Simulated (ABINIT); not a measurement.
# Quasiparticle gap of MgO (Fm-3m) in ABINIT

How does a plane-wave GW calculation on MgO (Fm-3m) run from the first input to the gap?

Calculated with ABINIT 10.8.3; LDA and many-body steps on it, plane waves.

**What was measured.**

- Gap 7.83 eV: direct gap at Gamma, low temperature; bulk crystal (literature value) (quoted in “The Band-Gap Studies of Short-Period CdO/MgO Superlattices”, 2021, pmc:8035356).

Most raw output is cut from this account.

### 1. The structure

The structure is cubic, space group Fm-3m (No. 225). Conventional cell: a = 4.194 Å, b = 4.194 Å, c = 4.194 Å, α = 90.00°, β = 90.00°, γ = 90.00°. Nearest to Mg lie 6 O at 2.10 Å. O has 6 Mg at 2.10 Å nearest. Farther neighbours and most contacts between anions are not listed.

The cell and positions are those that the Materials Project relaxed with its own functionals (PBE, PBE+U or r2SCAN), kept fixed.

### 2. Ground state

This step: ABINIT 10.8.3; DFT, LDA, plane waves, norm-conserving pseudopotentials.

The ground-state density comes first.

The input, run.abi:

```
acell 3*1.0 Angstrom
rprim 
  -0.000000000000 2.097001392700 2.097001392700
  2.097001392700 -0.000000000000 2.097001392700
  2.097001392700 2.097001392700 -0.000000000000
ntypat 2
znucl 12 8
natom 2
typat 1 2
xred 
  0.000000000000 0.000000000000 0.000000000000
  0.500000000000 0.500000000000 0.500000000000
pp_dirpath "pseudos"
pseudos "Mg.upf, O.upf"
ecut 38
ngkpt 8 8 8
nshiftk 1
shiftk 0 0 0
kptopt 1
chksymbreak 0
nband 13
occopt 1
tolvrs 1e-10
nstep 60
prtwf 0
optforces 0
optstress 0
indata_prefix "in"
outdata_prefix "out"
tmpdata_prefix "tmp"
```

Started as:

```console
$ OMP_NUM_THREADS=1 mpirun -n 4 abinit run.abi > log
```

Wall time 3.9 s (4 MPI ranks of Arm Neoverse V2, shared host); peak memory 0.26 GiB; 15 s of CPU time.

This step gave:

```
total energy               : -2065.8110 eV
gap                        : 4.817 eV
k of the valence top       : 0, 0, 0
k of the conduction bottom : 0, 0, 0
least direct gap           : 4.817 eV
```

The gap is direct, at Γ.

### 3. Bands along the symmetry lines

Levels along a band path, at the cheap level, show where the edges lie and whether the meshes to come will hold them.

The input, run.abi:

```
acell 3*1.0 Angstrom
rprim 
  -0.000000000000 2.097001392700 2.097001392700
  2.097001392700 -0.000000000000 2.097001392700
  2.097001392700 2.097001392700 -0.000000000000
ntypat 2
znucl 12 8
natom 2
typat 1 2
xred 
  0.000000000000 0.000000000000 0.000000000000
  0.500000000000 0.500000000000 0.500000000000
pp_dirpath "pseudos"
pseudos "Mg.upf, O.upf"
ecut 38
iscf -2
irdden 1
kptopt 0
nkpt 50
kpt 
  0.00000000 0.00000000 0.00000000
  0.06250000 0.00000000 0.06250000
  0.12500000 0.00000000 0.12500000
  0.18750000 0.00000000 0.18750000
  0.25000000 0.00000000 0.25000000
  0.31250000 0.00000000 0.31250000
  0.37500000 0.00000000 0.37500000
  0.43750000 0.00000000 0.43750000
  0.50000000 0.00000000 0.50000000
  0.51562500 0.03125000 0.51562500
  0.53125000 0.06250000 0.53125000
  0.54687500 0.09375000 0.54687500
  0.56250000 0.12500000 0.56250000
  0.57812500 0.15625000 0.57812500
  0.59375000 0.18750000 0.59375000
  0.60937500 0.21875000 0.60937500
  0.62500000 0.25000000 0.62500000
  0.37500000 0.37500000 0.75000000
  0.32812500 0.32812500 0.65625000
  0.28125000 0.28125000 0.56250000
  0.23437500 0.23437500 0.46875000
  0.18750000 0.18750000 0.37500000
  0.14062500 0.14062500 0.28125000
  0.09375000 0.09375000 0.18750000
  0.04687500 0.04687500 0.09375000
  0.00000000 0.00000000 0.00000000
  0.06250000 0.06250000 0.06250000
  0.12500000 0.12500000 0.12500000
  0.18750000 0.18750000 0.18750000
  0.25000000 0.25000000 0.25000000
  0.31250000 0.31250000 0.31250000
  0.37500000 0.37500000 0.37500000
  0.43750000 0.43750000 0.43750000
  0.50000000 0.50000000 0.50000000
  0.50000000 0.46875000 0.53125000
  0.50000000 0.43750000 0.56250000
  0.50000000 0.40625000 0.59375000
  0.50000000 0.37500000 0.62500000
  0.50000000 0.34375000 0.65625000
  0.50000000 0.31250000 0.68750000
  0.50000000 0.28125000 0.71875000
  0.50000000 0.25000000 0.75000000
  0.50000000 0.21875000 0.71875000
  0.50000000 0.18750000 0.68750000
  0.50000000 0.15625000 0.65625000
  0.50000000 0.12500000 0.62500000
  0.50000000 0.09375000 0.59375000
  0.50000000 0.06250000 0.56250000
  0.50000000 0.03125000 0.53125000
  0.50000000 0.00000000 0.50000000
istwfk *1
nband 18
nbdbuf 5
tolwfr 1e-07
nstep 50
prtwf 0
prtvol 0
indata_prefix "in"
outdata_prefix "out"
tmpdata_prefix "tmp"
```

Elapsed: 3.2 s, on 4 MPI ranks; peak memory 0.26 GiB.

Numbers from this step:

```yaml
gap: 4.817 eV
k_of_the_valence_top: 0, 0, 0
k_of_the_conduction_bottom: 0, 0, 0
least_direct_gap: 4.817 eV
```

The gap is 4.817 eV, as in the run before at this level.

Electronic bands along the path, in eV, zero at the top of the highest filled band; v1 is the highest filled band, c1 the lowest empty one:

| point | v4 | v3 | v2 | v1 | c1 | c2 | c3 | c4 |
| --- | --- | --- | --- | --- | --- | --- | --- | --- |
| Γ | -17.00 | 0.00 | 0.00 | 0.00 | 4.82 | 15.77 | 15.77 | 15.77 |
| halfway | -16.19 | -2.66 | -0.75 | -0.75 | 8.10 | 11.08 | 15.37 | 17.38 |
| X | -15.34 | -4.16 | -1.37 | -1.37 | 9.02 | 9.87 | 13.03 | 18.84 |
| halfway | -15.33 | -4.00 | -1.84 | -1.32 | 9.41 | 10.39 | 12.87 | 18.50 |
| U | -15.31 | -3.56 | -2.77 | -1.17 | 10.01 | 11.68 | 12.46 | 17.99 |
| jump to K | -15.31 | -3.56 | -2.77 | -1.17 | 10.01 | 11.68 | 12.46 | 17.99 |
| halfway | -16.10 | -2.98 | -1.21 | -0.40 | 8.19 | 11.92 | 15.25 | 17.80 |
| Γ | -17.00 | 0.00 | 0.00 | 0.00 | 4.82 | 15.77 | 15.77 | 15.77 |
| halfway | -16.36 | -2.70 | -0.35 | -0.35 | 7.12 | 12.50 | 16.58 | 16.58 |
| L | -15.58 | -4.73 | -0.66 | -0.66 | 7.86 | 12.55 | 16.17 | 16.17 |
| halfway | -15.43 | -4.09 | -1.97 | -1.01 | 9.63 | 12.14 | 13.37 | 16.78 |
| W | -15.27 | -3.01 | -3.01 | -1.82 | 11.58 | 11.58 | 12.05 | 15.47 |
| halfway | -15.31 | -3.85 | -1.94 | -1.60 | 9.92 | 10.76 | 12.68 | 17.25 |
| X | -15.34 | -4.16 | -1.37 | -1.37 | 9.02 | 9.87 | 13.03 | 18.84 |

### 4. Empty states on the mesh, 6×6×6 mesh, 484 bands

The sums over transitions need many empty states on a uniform mesh; this step solves for them.

The input, run.abi:

```
acell 3*1.0 Angstrom
rprim 
  -0.000000000000 2.097001392700 2.097001392700
  2.097001392700 -0.000000000000 2.097001392700
  2.097001392700 2.097001392700 -0.000000000000
ntypat 2
znucl 12 8
natom 2
typat 1 2
xred 
  0.000000000000 0.000000000000 0.000000000000
  0.500000000000 0.500000000000 0.500000000000
pp_dirpath "pseudos"
pseudos "Mg.upf, O.upf"
ecut 38
ngkpt 6 6 6
nshiftk 1
shiftk 0 0 0
kptopt 1
chksymbreak 0
irdden 1
istwfk *1
nband 484
prtvol 0
optdriver 6
gwr_task "HDIAGO"
paral_kgb 0
occopt 1
indata_prefix "in"
outdata_prefix "out"
tmpdata_prefix "tmp"
```

It took 11 s on 4 MPI ranks; peak memory 0.7 GiB.

This step gave:

| Item | Value |
| --- | --- |
| gap | 4.817 eV |
| k of the valence top | 0, 0, 0 |
| k of the conduction bottom | 0, 0, 0 |
| least direct gap | 4.817 eV |
| k points computed | 16 |
| lowest point of the top converged band, above the valence top | 481.4495 eV |

On this mesh the gap is 4.817 eV.

### 5. Screening, 6×6×6 mesh, 476 bands, screening to 598.7 eV

The RPA dielectric matrix is built and inverted for each q.

This step: RPA screening on LDA, plane waves, norm-conserving pseudopotentials.

Edit run.abi of step 4 so:

```diff
@@ -20,10 +20,11 @@
 chksymbreak 0
-irdden 1
 istwfk *1
-nband 484
-prtvol 0
-optdriver 6
-gwr_task "HDIAGO"
-paral_kgb 0
 occopt 1
+irdwfk 1
+optdriver 3
+nband 476
+ecuteps 22
+inclvkb 2
+awtr 1
+symchi 1
 indata_prefix "in"
```

Run time: 20 min. Hardware: 4 MPI ranks; peak memory 3.6 GiB; 80 min of CPU time.

Numbers from this step:

```yaml
eps_infinity_with_local_fields_on_this_mesh_along_the_program_s_q_direction: 3.085
the_same_without_local_fields: 3.313
plasma_frequency: 34.59 eV
plane_waves_in_the_screening_matrix: 609
```

Local fields lower ε∞ by 7 %.

### 6. Self-energy, 6×6×6 mesh, 476 bands, screening to 598.7 eV

The self-energy is evaluated for the states that the input lists, and the levels follow from it, in one-shot runs by the linearised quasiparticle equation.

This step: G0W0 on LDA, plane waves, norm-conserving pseudopotentials.

Edit run.abi of step 5 so:

```diff
@@ -23,8 +23,19 @@
 irdwfk 1
-optdriver 3
+optdriver 4
 nband 476
+gwcalctyp 0
+ecutsigx 38
+symsigma 1
+nkptgw 3
+kptgw 
+  0.0000000000 0.0000000000 0.0000000000
+  0.5000000000 0.0000000000 0.0000000000
+  0.5000000000 0.5000000000 0.0000000000
+bdgw 
+  6 12
+  7 10
+  7 10
 ecuteps 22
-inclvkb 2
-awtr 1
-symchi 1
+irdscr 1
+ppmodel 1
 indata_prefix "in"
```

Elapsed: 9.8 min, on 4 MPI ranks; peak memory 4.2 GiB; 39 min of CPU time.

Numbers from this step:

```
G0W0 gap on the points computed              : 7.678 eV
starting gap on the mesh                     : 4.817 eV
k of the valence top                         : 0, 0, 0
k of the conduction bottom                   : 0, 0, 0
Z at the valence top                         : 0.804
Z at the conduction bottom                   : 0.851
least direct G0W0 gap on the computed points : 7.678 eV
```

The gap on the mesh goes from 4.82 eV to 7.68 eV, a correction of +2.86 eV.

Limits: finite bands, cutoff and mesh. v1 is the top filled band, c1 the lowest empty one. The levels before and after the correction (eV, zero at the valence-band top of each column):

|  | conduction bottom | valence top |
| --- | --- | --- |
| Kohn-Sham | 4.82 | 0.00 |
| G0W0 | 7.68 | 0.00 |

|  | level | energy (eV) |
| --- | --- | --- |
| Kohn-Sham | Γ v3-v1 | 0.000 |
| Kohn-Sham | Γ c1 | 4.817 |
| Kohn-Sham | Γ c2-c4 | 15.767 |
| G0W0 | Γ v3-v1 | 0.000 |
| G0W0 | Γ c1 | 7.678 |
| G0W0 | Γ c2-c4 | 19.144 |

### 7. Where the time went

Times are wall times on 4 MPI ranks of Arm Neoverse V2, shared host, good to a factor of about two.

| step | time | share | memory (GiB) |
| --- | --- | --- | --- |
| ground state | 3.9 s | 0 % | 0.26 |
| bands along the symmetry lines | 3.2 s | 0 % | 0.26 |
| empty states on the mesh | 11 s | 1 % | 0.7 |
| screening | 20 min | 66 % | 3.6 |
| self-energy | 9.8 min | 33 % | 4.2 |

### 8. What came out

```yaml
lda_gap: 4.82 eV, direct
g0w0_gap_on_the_mesh: 7.68 eV
gw_settings: 6×6×6 mesh, 476 bands, screening to 598.7 eV, Godby-Needs plasmon pole
known_limits: not at the basis limit
```

G0W0 moves the gap on the mesh from 4.82 eV to 7.68 eV (+2.86 eV), with Z of 0.80 and 0.85 at the edges. Local fields lower the RPA ε∞ on this mesh from 3.31 to 3.08. Only 3 of the mesh's irreducible points were corrected, so a valley elsewhere could overtake. The dearest step here is «screening». Against experiment, by G0W0@LDA: the direct gap of 7.68 eV lies −0.15 eV from the measured 7.83 eV (direct, quoted 2021). An exciton line or allowed optical edge lies below the quasiparticle gap by the binding energy; a forbidden edge can push the onset above it. The calculation has static nuclei and no excitons; a measured gap holds zero-point and thermal motion, which mostly lowers it. Bands and cutoff are finite, so the gap is not at the basis limit. The miss can reach some tenths of an eV and take either sign; the mesh is an error of its own. In the G0W0 run levels were corrected at 3 k points alone, so a gap called «on the mesh» is the least over those, and an edge elsewhere would be missed.

[Paths, hosts, dates, memory and timing lines, banners, echoed tables and standing remarks are left out of the program output.]

[Logs are printed without paths, hosts, clocks, repeated set-up lines and the standing remarks that a program may print on its own settings, such as how far it seeks lower states.]

[Runs of the session that timed out or met a known fault of the program may be left out.]

[Hosts, paths, dates, database ids (printed as entryN), source tags and the programs' standing remarks are cut or masked in the printed files.]

[G0W0 gaps are taken among the corrected bands and points alone; a level outside them can change the order at an edge.]

[Where the unnamed code stands beside ABINIT at settings called matched, ABINIT's density can come from a denser mesh and the files from another edition; pairs whose starting gaps differed by over 0.03 eV were left out, so agreement reads better than it is.]
